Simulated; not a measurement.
Rows from a G0W0 calculation on SiO2 (Ima2) (G0W0 on r2SCAN, plane waves, PAW; 6×6×6 mesh, 678 empty bands, screening to 130 eV, hard PAW files), in eV. Spin-orbit coupling is left out.

```csv
row,k,band,start,Σx,Σc at the solution,Vxc
A,Γ,v1,-0.785,-26.371,3.761,-20.894
B,"(0.000, -0.500, -0.500)",c1,8.335,-6.728,-3.049,-11.062
C,Γ,c2,9.520,-5.397,-2.814,-9.281
D,"(0.000, -0.500, -0.500)",v1,-0.505,-26.845,3.757,-21.424
E,"(0.000, -0.500, -0.500)",c2,8.896,-5.088,-2.587,-8.725
F,Γ,c1,5.970,-5.621,-2.707,-9.351
```

**Question.** Give the quasiparticle energies and the shift of each level.

The quasiparticle equation reads E = start + Σx + Σc(E) − Vxc.

```csv
row,E (eV),shift (eV)
A,-2.501,−1.716
B,9.620,+1.284
C,10.590,+1.070
D,-2.169,−1.664
E,9.946,+1.050
F,6.993,+1.023
```

The gap over the computed points goes from 6.47 eV to 9.16 eV.

Limits: not at the basis limit.

Run time: 11 min on 1 × NVIDIA GB200 (shared by up to 2 runs) with 16 threads of Arm Neoverse V2, shared host (G0W0, r2SCAN, SiO2, 12 atoms, k-mesh 6×6×6, cutoff 1050 eV, 678 empty bands, screening cutoff 130 eV, contour deformation).

[Paths, hosts, dates, memory and timing lines, banners, echoed tables and standing remarks are left out of the program output.]

[Logs are printed without paths, hosts, clocks, repeated set-up lines and the standing remarks that a program may print on its own settings, such as how far it seeks lower states.]

[Runs of the session that timed out or met a known fault of the program may be left out.]

[Cells called generated may have been cut or substituted from an entry of the Crystallography Open Database or the Materials Project.]

[Hosts, paths, dates, database ids (printed as entryN), source tags and the programs' standing remarks are cut or masked in the printed files.]
